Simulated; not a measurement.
# C (Fd-3m): Zr_C, q = −1, part 2 of 2

One charge state (−1) of a substitutional impurity in C (Fd-3m), run in a cell of 128 host atoms with 1 C taken out and 1 Zr put in.

Plane-wave PAW DFT, PBEsol; relaxation and single points of a defect supercell at fixed charge in a uniform background.

So far: Starting point; Geometry, PBEsol.

**3. Single point**

Level of this step: plane-wave PAW DFT, PBEsol; single point of a charged defect supercell on the structure relaxed with PBEsol; PAW set soft_1.

The relaxed structure is kept and the sampling changed to a 2×2×2 shifted mesh. This run also reports how far each state near the gap is spread, and the spin density at the nuclei.

The sampling is now a 2×2×2 shifted mesh.

The input, qm1_M1.point/input.yaml:

```yaml
crystal:
  checkpoint: "../qm1_M1.relax.run"
  host: checkpoint
total_charge: -1
basis:
  ecutwfc: 420
  xc_grid: 2
hamiltonian:
  xc: pbesol
  pseudopotentials: { kind: paw, paw: { folder: soft_1 }, xc_functional: pbe }
kpoints:
  mp_grid: { grid: [2, 2, 2], shift: [0.5, 0.5, 0.5] }
magnetization:
  spin_polarized: true
  initial_magnetization: 1
  spin_locking: { lock_magnetization: hard }
scf:
  occupations: { method: fermi_dirac, width: 0.01 }
  max_iter: 60
output:
  forces: true
  eigenvalues: true
  charged_corrections:
    epsilon: 5.87
    static_epsilon: 5.87
    defect_position: [0.5, 0.5, 0.5]
  eigenstates: { localisation: true }
  populations: true
  efg: {}
  band_densities: [{ bands: [v1, v1] }, { bands: [c1, c1] }]
  write_density: true
  write_potential: true
  volumetric_format: npy
checkpoint:
  read: "../qm1_M1.relax.run"
  write: "../qm1_M1.point.run"
  compress: false
  write_wavefunctions: false
  write_every: 100000
```

Run with:

```
dft run input.yaml --threads 4 --pin off --max-ram 7536MiB --backend cpu --events-out ev --progress --plain --runs-dir out
```

Numbers of over 12 decimals in the logs are rounded to 6 here.

The log of the run:

```text
[...]
crystal.checkpoint: the structure is that of <dir>, a `relax` run, at its step 9: its result, under pbesol at a charge of -1 e; 128 atoms read, 0 with a starting moment; crystal.structure_sha256 for this input is
Zr: output.efg is read without spin–orbit coupling, which moves field gradients at and beside such atoms by some per cent and up to a factor of two; PAW files take it under magnetization.noncollinear and magnetization.spin_orbit
[...]
Crystal: 128 atoms, lattice volume = 718.100 Å³
Basis set: ecut = 420 eV, 14163 PW (Γ), exchange–correlation on 144×144×144 points (8 copies of the dense FFT grid, shifted against one another)
Bands: 389, of which v1, the nominal top of the filled ones, is band 261 counted from 1 (260 counted from 0)
Symmetry: 1 space group operations
[...]
k-points: 4 of 8 (time reversal used)
[...]
Starting moments: Σ|m| = 1 μB on 128 of 128 sites; this step starts from the density that it was given
[...]
iter 1 solved again at ethr=1.51e-5 eV; its pass at ethr=3.10e-3 eV (dr2=7.87e-2 eV) is discarded
[...]
SCF iter   9: F=-35424.325535 eV  HF=-35424.325535 eV  |F-HF|=8.73e-11  |Δ(HF+E_count)|=  8.73e-10  Δρ=1.51e-7 (↑1.51e-7 ↓1.01e-7)  dr2=2.81e-10  dr2_m=2.91e-11  M=1.000 μB ∫|m|=1.056 μB  ethr=1.54e-12  ⟨swp⟩=7.4  Hψ=13924  notcnv=0
SCF 1 converged in 9 iterations: F = -35424.325535 eV  dr2 = 2.81e-10
[...]
SCF converged after 9 iterations
Stability checked in part: among states of this total moment the steps that led to this state did not find it unstable. No probe was made; neither looks for a lower state of another moment (fixed_total_moment; see scf.lower_state_search)
Magnetization: 1.0000 μB (261.0000 up, 260.0000 down)
Absolute magnetization: 1.0572 μB (∫|ρ↑−ρ↓|, with the PAW one-centre terms)
[...]
Per-site moments (μB) at R_I (Å): [(0.000162876, 0.634419), (0.000215021, 0.633795), (0.000472743, 0.633795), [... 125 left out ...]
Free energy (F): -35424.325535 eV
[...]
Internal energy: -35424.322868 eV  (E = F + TS)
E sigma→0 (E₀):  -35424.324201 eV
Entropy (-TS):   -0.002668 eV (-0.021 meV/atom)
Fermi energy:    17.705164 (↑ 17.705164, ↓ 16.437055) eV
[...]
--- Forces (eV/Å), atoms counted from 1 ---
  atom   1  C      0.03015957     0.03330110     0.03004862
  atom   2  C     -0.03456137    -0.03853732    -0.00987322
  [... 51 atoms left out ...]
  atom  54  C     -0.27100369     0.01576082    -0.05946843
  [... 6 atoms left out ...]
  atom  61  C      0.27928746    -0.13872443    -0.08004577
  [... 16 atoms left out ...]
  atom  78  C      0.02238064    -0.26830773    -0.05860145
  [... 4 atoms left out ...]
  atom  83  C     -0.05887069    -0.05501689     0.23835612
  atom  84  C     -0.14888347    -0.15445059    -0.46766587
  atom  85  Zr     0.30638946     0.30995731     0.41355397
  atom  86  C     -0.09594946    -0.10317789    -0.17503437
  atom  87  C      0.16557330     0.16784402     0.00824784
  [... 5 atoms left out ...]
  atom  93  C      0.04385700    -0.07022826    -0.02350920
  [... 15 atoms left out ...]
  atom 109  C     -0.14180487     0.28061608    -0.08569385
  [... 19 atoms left out ...]
  max |Σ_I F_I| component: 5.04e-6 eV/Å
--- PAW observables at the nuclei: V_zz in 10²¹ V/m², potentials from the cell's mean, atoms counted from 1 ---
  [... 106 lines on atoms farther from the defect left out ...]
  atom  54  C  V_zz =    -6.170509   η = 0.0166   by run symmetry: allowed
            electrostatic potential = -422.261471 V   contact ρ = 859.502907 e/Å³   contact ρ_s (e/Å³): all electrons -0.036929, valence -0.044794
  [... 12 lines on atoms farther from the defect left out ...]
  atom  61  C  V_zz =    -0.828798   η = 0.0549   by run symmetry: allowed
[...]
atom  78  C  V_zz =    -6.169955   η = 0.0159   by run symmetry: allowed
[...]
atom  83  C  V_zz =    -0.741426   η = 0.1291   by run symmetry: allowed
[...]
atom  84  C  V_zz =    -6.094045   η = 0.0630   by run symmetry: allowed
[...]
atom  85  Zr V_zz =    -2.126726   η = 0.5693   by run symmetry: allowed
[...]
atom  86  C  V_zz =    -5.890433   η = 0.0328   by run symmetry: allowed
[...]
atom  87  C  V_zz =    -0.737586   η = 0.1642   by run symmetry: allowed
[...]
atom  93  C  V_zz =    -0.844696   η = 0.2352   by run symmetry: allowed
[...]
atom 109  C  V_zz =    -0.827160   η = 0.0544   by run symmetry: allowed
[...]
--- Charged-cell corrections in eV (Makov–Payne, q = -1.000 e, ε = 5.870) ---
[...]
E_corr1          = +0.395605  (monopole, q²α_M/2εL)
[...]
--- Band table (eV; the first three rows and the last of 8) ---
[...]
[... further k-points left out ...]
--- Löwdin populations: 128 sites ---
  site symbol       q [e]    m [muB]
     0      C      3.9924     0.0004
     1      C      3.9931     0.0007
  [... 51 atoms left out ...]
    53      C      4.1870    -0.0077
  [... 6 atoms left out ...]
    60      C      3.9884     0.0081
  [... 16 atoms left out ...]
    77      C      4.1872    -0.0077
  [... 4 atoms left out ...]
    82      C      3.9887     0.0087
    83      C      4.1934    -0.0062
    84     Zr     11.4142     0.6060
    85      C      4.2028    -0.0091
    86      C      3.9879     0.0098
  [... 5 atoms left out ...]
    92      C      3.9892     0.0141
  [... 15 atoms left out ...]
   108      C      3.9884     0.0081
  [... 19 atoms left out ...]
  spilling = 0.003401 (of n_electrons = 521.000000)
--- Band densities, each state counted as filled ---
  window                                       electrons  max residual (eV)  cut levels
  bands: [v1, v1]                    1.000000 + 1.000000             4.5e-4           0
  bands: [c1, c1]                    1.000000 + 1.000000             4.4e-4           0
```

Wall time 4.5 min (4 threads of Arm Neoverse V2, shared host); peak memory 5.6 GiB; 17 min of CPU time.

Under PBEsol at a 2×2×2 shifted mesh the largest force component on this structure is 0.47 eV/Å, so it isn't at rest in these settings.

From eigenstates.tsv, first k-point; energies on the run's zero. The participation number counts the atoms that a state is spread over, of 128; bands count from 0.

| spin | band | energy (eV) | occupation | participation | largest share on | share |
| --- | --- | --- | --- | --- | --- | --- |
| down | 254 | 13.440 | 1.00 | 117.4 | C54 | 0.02 |
| down | 255 | 13.444 | 1.00 | 116.1 | C84 | 0.02 |
| down | 256 | 14.080 | 1.00 | 12.8 | C84 | 0.14 |
| down | 257 | 14.608 | 1.00 | 11.1 | C86 | 0.23 |
| down | 258 | 14.710 | 1.00 | 11.2 | C84 | 0.20 |
| down | 259 | 14.721 | 1.00 | 9.2 | C54 | 0.19 |
| down | 260 | 17.966 | 0.00 | 12.8 | Zr85 | 0.27 |
| down | 261 | 17.990 | 0.00 | 15.3 | Zr85 | 0.24 |
| down | 262 | 18.340 | 0.00 | 118.5 | Zr85 | 0.02 |
| down | 263 | 18.354 | 0.00 | 119.5 | Zr85 | 0.01 |
| down | 264 | 18.405 | 0.00 | 113.5 | C43 | 0.02 |
| up | 256 | 14.022 | 1.00 | 12.9 | C84 | 0.14 |
| up | 257 | 14.549 | 1.00 | 11.7 | C86 | 0.22 |
| up | 258 | 14.651 | 1.00 | 11.3 | C84 | 0.19 |
| up | 259 | 14.657 | 1.00 | 9.4 | C54 | 0.19 |
| up | 260 | 17.591 | 1.00 | 6.7 | Zr85 | 0.37 |
| up | 261 | 17.672 | 0.96 | 7.0 | Zr85 | 0.37 |
| up | 262 | 18.320 | 0.00 | 117.1 | Zr85 | 0.02 |
| up | 263 | 18.333 | 0.00 | 118.0 | C83 | 0.02 |
| up | 264 | 18.394 | 0.00 | 113.9 | C43 | 0.02 |
| up | 265 | 18.453 | 0.00 | 117.5 | Zr85 | 0.02 |
| up | 266 | 18.460 | 0.00 | 97.7 | Zr85 | 0.05 |

Löwdin populations of the atoms near the centre, and their excess over far atoms of the same element, which can also hold differences between inequivalent host sites (the log counts sites from 0):

| atom | distance from the centre (Å) | electrons | excess |
| --- | --- | --- | --- |
| Zr85 | 0.06 | 11.414 | - |
| C86 | 1.89 | 4.203 | 0.210 |
| C84 | 1.92 | 4.193 | 0.200 |
| C54 | 1.94 | 4.187 | 0.194 |
| C78 | 1.95 | 4.187 | 0.194 |
| C83 | 2.55 | 3.989 | -0.004 |
| C87 | 2.55 | 3.988 | -0.005 |
| C61 | 2.57 | 3.988 | -0.005 |

The largest moments in the atoms' spheres: Zr85 0.18, C93 0.01, C77 0.01, C117 0.01, C53 0.01, C55 0.01 μB.

Contact couplings A = (2/3) μ0 ge μB gN μN ρs / (2S h), for each element's most abundant magnetic isotope:

| atom | isotope | distance from the centre (Å) | contact spin density (e/Å³) | A (MHz) |
| --- | --- | --- | --- | --- |
| C93 | 13C | 2.57 | 0.267 | 44.5 |
| C117 | 13C | 2.57 | 0.266 | 44.4 |
| C77 | 13C | 2.58 | 0.253 | 42.1 |
| C55 | 13C | 2.58 | 0.252 | 42.0 |
| C79 | 13C | 2.58 | 0.252 | 42.0 |
| C53 | 13C | 2.58 | 0.252 | 42.0 |
| C115 | 13C | 2.58 | 0.247 | 41.2 |
| C91 | 13C | 2.58 | 0.247 | 41.1 |
| C87 | 13C | 2.55 | 0.183 | 30.5 |
| Zr85 | 91Zr | 0.06 | -0.480 | 29.7 |

Spin density in the ac plane at fractional y = 0.500, through the centre, with atoms of C and Zr within 0.45 Å of it.

Ten even steps from '_' (-0.001 e/Å³) to '@' (0.063 e/Å³), each cell a mean:
```
________________________________________________________
________________________________________________________
________________________________________________________
________________________________________________________
________________________________________________________
______________..________________________________________
____________..::..__________....________________________
______________..______....______________________________
____________________..----::..__________________________
____________________::++%%**==::..______________________
____________....____::==%%@@##**--..__....______________
______________::..__::++##%%##%%**::____::..____________
________________..__..==@@@@##%%##--..__....____________
______________________::++****%%**--..__________________
________________________..::--====::..__________________
______________________________..::..____________________
________________________________________________________
____________________________....______..::..____________
______________________________..________..______________
________________________________________________________
________________________________________________________
________________________________________________________
________________________________________________________
________________________________________________________
```
Columns run along a (10.1 Å), rows up along c (10.1 Å). Atoms in or near the plane, at fractional coordinates: C at (0.00, 0.00), C at (0.00, 0.25), C at (0.00, 0.50), C at (0.00, 0.75), C at (0.25, 0.00), C at (0.25, 0.25), C at (0.24, 0.50), C at (0.24, 0.75), C at (0.50, 0.00), C at (0.50, 0.24), Zr at (0.50, 0.50), C at (0.50, 0.75), C at (0.75, 0.00), C at (0.76, 0.24) and more.

Valence density in the ac plane at fractional y = 0.500, through the centre, with atoms of C and Zr within 0.45 Å of it. It is the smooth field of the valence electrons, not physical close to the nuclei.

Values in e/Å³, 13 rows by 16 columns, each cell a mean:
```
1.6 0.8 0.3 0.7 1.5 0.8 0.3 0.8 1.5 0.8 0.3 0.8 1.5 0.8 0.3 0.8
1.0 1.1 0.5 0.4 0.9 1.0 0.4 0.4 0.9 1.1 0.5 0.4 0.9 1.0 0.5 0.4
1.4 1.1 1.2 1.5 1.4 1.1 1.0 1.4 1.5 1.2 1.1 1.4 1.4 1.1 1.1 1.4
1.6 0.8 0.4 1.1 1.6 0.7 0.4 0.9 1.6 0.9 0.4 1.0 1.6 0.8 0.4 1.0
1.0 0.9 0.3 0.5 1.0 0.7 0.3 0.4 0.8 1.0 0.4 0.3 0.9 0.9 0.3 0.4
1.3 1.2 1.1 1.2 1.2 0.9 1.3 2.7 1.7 0.9 1.0 1.2 1.2 1.2 1.1 1.1
1.7 0.9 0.7 1.4 1.6 0.7 0.9 3.4 3.9 1.5 0.5 1.2 1.6 1.0 0.6 1.3
1.1 0.8 0.3 0.4 1.1 0.8 0.3 0.8 1.9 1.2 0.3 0.3 1.1 0.9 0.3 0.4
1.0 1.2 0.9 0.8 1.0 1.1 0.8 0.7 0.8 0.9 0.7 0.7 0.9 1.1 0.9 0.8
1.6 1.0 0.8 1.5 1.6 0.9 0.8 1.4 1.6 1.0 0.9 1.5 1.6 1.0 0.8 1.5
1.3 0.8 0.2 0.5 1.3 0.8 0.2 0.6 1.4 0.9 0.3 0.6 1.4 0.9 0.3 0.5
0.9 1.1 0.7 0.5 0.9 1.1 0.6 0.5 1.0 1.1 0.6 0.5 0.9 1.1 0.7 0.5
1.5 1.0 1.0 1.5 1.5 1.0 1.0 1.5 1.6 1.1 1.0 1.5 1.5 1.1 1.1 1.6
```
Columns run along a (10.1 Å), rows up along c (10.1 Å). Atoms in or near the plane, at fractional coordinates: C at (0.00, 0.00), C at (0.00, 0.25), C at (0.00, 0.50), C at (0.00, 0.75), C at (0.25, 0.00), C at (0.25, 0.25), C at (0.24, 0.50), C at (0.24, 0.75), C at (0.50, 0.00), C at (0.50, 0.24), Zr at (0.50, 0.50), C at (0.50, 0.75), C at (0.75, 0.00), C at (0.76, 0.24) and more.

Electrostatic potential energy in the ac plane at fractional y = 0.500, through the centre, with atoms of C and Zr within 0.45 Å of it. With pseudopotentials it is smooth inside the atoms' cores, unlike the true potential.

Ten even steps from '_' (-45 eV) to '@' (14 eV), each cell a mean:
```
__::##@@@@%%==__::##@@@@%%==..::##@@@@%%==__::##@@@@%%==
****%%@@@@@@@@****%%@@@@@@@@##**%%@@@@@@%%****%%@@@@@@@@
%%####@@@@@@@@%%####@@@@@@@@%%####@@@@@@@@%%####@@@@@@@@
%%**==**%%%%%%%%**++**@@%%%%%%**==**%%%%%%%%**==**%%%%%%
++##****##==::++##****%%**--==******%%++--==##++**##++--
__==%%%%%%==____==%%%%%%**..__--##%%%%++____--%%%%%%++__
__::##@@@@%%--..--%%@@@@%%==..::##@@@@%%==__::##@@@@%%==
****%%@@@@@@%%####%%@@@@@@@@##**%%@@@@@@@@##**%%@@@@@@@@
%%####@@@@@@@@##%%@@@@@@@@@@@@%%##%%@@@@@@@@####@@@@@@@@
%%++==##%%%%%%####%%%%##++++##%%####%%%%%%%%**==**%%%%%%
++**++**##==--++##%%%%++::..::++%%%%%%**--==******##++--
__==##%%%%==____++%%@@**..____::**@@@@**..__--##%%%%++__
__::##@@@@%%--..--%%@@%%==..__..==%%@@%%++....**@@@@%%==
****%%@@@@@@%%####%%@@@@%%++--::==%%@@@@@@##**%%@@@@@@%%
%%####@@@@@@@@%%####@@@@@@@@%%####@@@@@@@@@@####@@@@@@@@
%%**==**%%%%%%%%**==**@@@@@@@@@@%%@@@@@@@@%%**==**%%@@%%
++##****##++--++##****%%**==++%%####%%**==++##****##**--
__==%%%%%%++____--%%%%%%++____==####%%**..__--%%%%%%++__
__::##@@@@%%==..::##@@@@%%--__..##@@@@%%==__..**@@@@%%==
****%%@@@@@@%%****%%@@@@@@%%**++##@@@@@@%%**++##@@@@@@@@
%%####@@@@@@@@%%####@@@@@@@@%%####@@@@@@@@@@####@@@@@@@@
%%**==**%%%%%%%%**==**@@%%%%%%**==##@@@@%%%%**==**%%%%%%
++##****%%++--++##****%%++--++##++**%%**--++##++++##++--
__==%%%%%%++____==%%%%%%++____--%%%%%%++____==%%%%%%++__
```
Columns run along a (10.1 Å; values clipped at the 3rd and 97th percentile), rows up along c (10.1 Å). Atoms in or near the plane, at fractional coordinates: C at (0.00, 0.00), C at (0.00, 0.25), C at (0.00, 0.50), C at (0.00, 0.75), C at (0.25, 0.00), C at (0.25, 0.25), C at (0.24, 0.50), C at (0.24, 0.75), C at (0.50, 0.00), C at (0.50, 0.24), Zr at (0.50, 0.50), C at (0.50, 0.75), C at (0.75, 0.00), C at (0.76, 0.24) and more.

From the caveats of place-levels on the PBEsol run of this state at a 2×2×2 shifted mesh, each cut to its opening words:

- charge −1 (1 μB): a band-filling correction moves a carrier to the host's band edge, which changes its energy by -0.034 eV
- charge −1 (1 μB): its alignment with the host at atomic sites is doubtful: the mean over the far sites moves by +0.0658 eV from their farther parts to their nearer, more than [...]

**4. What came out**

```json
{"charge": "−1", "total moment": "1.00 μB, locked in the input", "energy gained in the first finished relaxation of this state as set up": "27.13 eV, from the randomly displaced start", "largest displacement from the ideal sites": "0.41 Å", "neighbours of Zr85": "C 1.92, C 1.92, C 1.92, C 1.95, C 2.52, C 2.53, C 2.53, C 2.56, C 2.56, C 2.57, C 2.57, C 2.58 Å", "move of Zr85 off its site": "0.06 Å", "states at the filling edge": "filled in part"}
```

What this shows: At charge −1 the cell relaxes by 27.13 eV from its start (a figure that depends in part on that start) in its first finished relaxation; after the last one (PBEsol) atoms stand up to 0.41 Å from the ideal sites. place-levels (PBEsol) holds charge −1 at 1 μB, and puts (0/−1) at 4.02 eV (with band filling) above the valence top, with a gap of 4.02 eV. The energy fell by 27.129 eV from the randomly displaced start; against the sites as typed, C54 ends farthest off, by 0.41 Å, once the mean shift is taken out. Against a neutral run at the same places, place-levels reads the difference in charge as narrow (1.22 Å where it is widest against the cell, wide from 1.42 Å); the carrier so read can be that of either run. Under PBEsol at a 2×2×2 shifted mesh, some levels at the filling edge are filled in part, under a smearing of 0.01 eV. Under PBEsol at a 2×2×2 shifted mesh, the place-levels run that reads this state adds a band-filling term of -0.03 eV, which it does where it finds carriers beyond a band edge of the host. Limits: PBEsol makes the gap too small and tends to spread out bound carriers; force components of up to 0.47 eV/Å remain in a run at the final settings.

[Logs are printed without paths, hosts, clocks, repeated set-up lines and the standing remarks that a program may print on its own settings, such as how far it seeks lower states.]

[Hosts, paths, dates, database ids (printed as entryN), source tags and the programs' standing remarks are cut or masked in the printed files.]

[A defect's name tells the site on which it was built; relaxed atoms can leave that site.]

[For some hosts the program warned that the k-mesh of the response run may be too coarse for force constants and the static dielectric constant; such warnings are not shown here.]
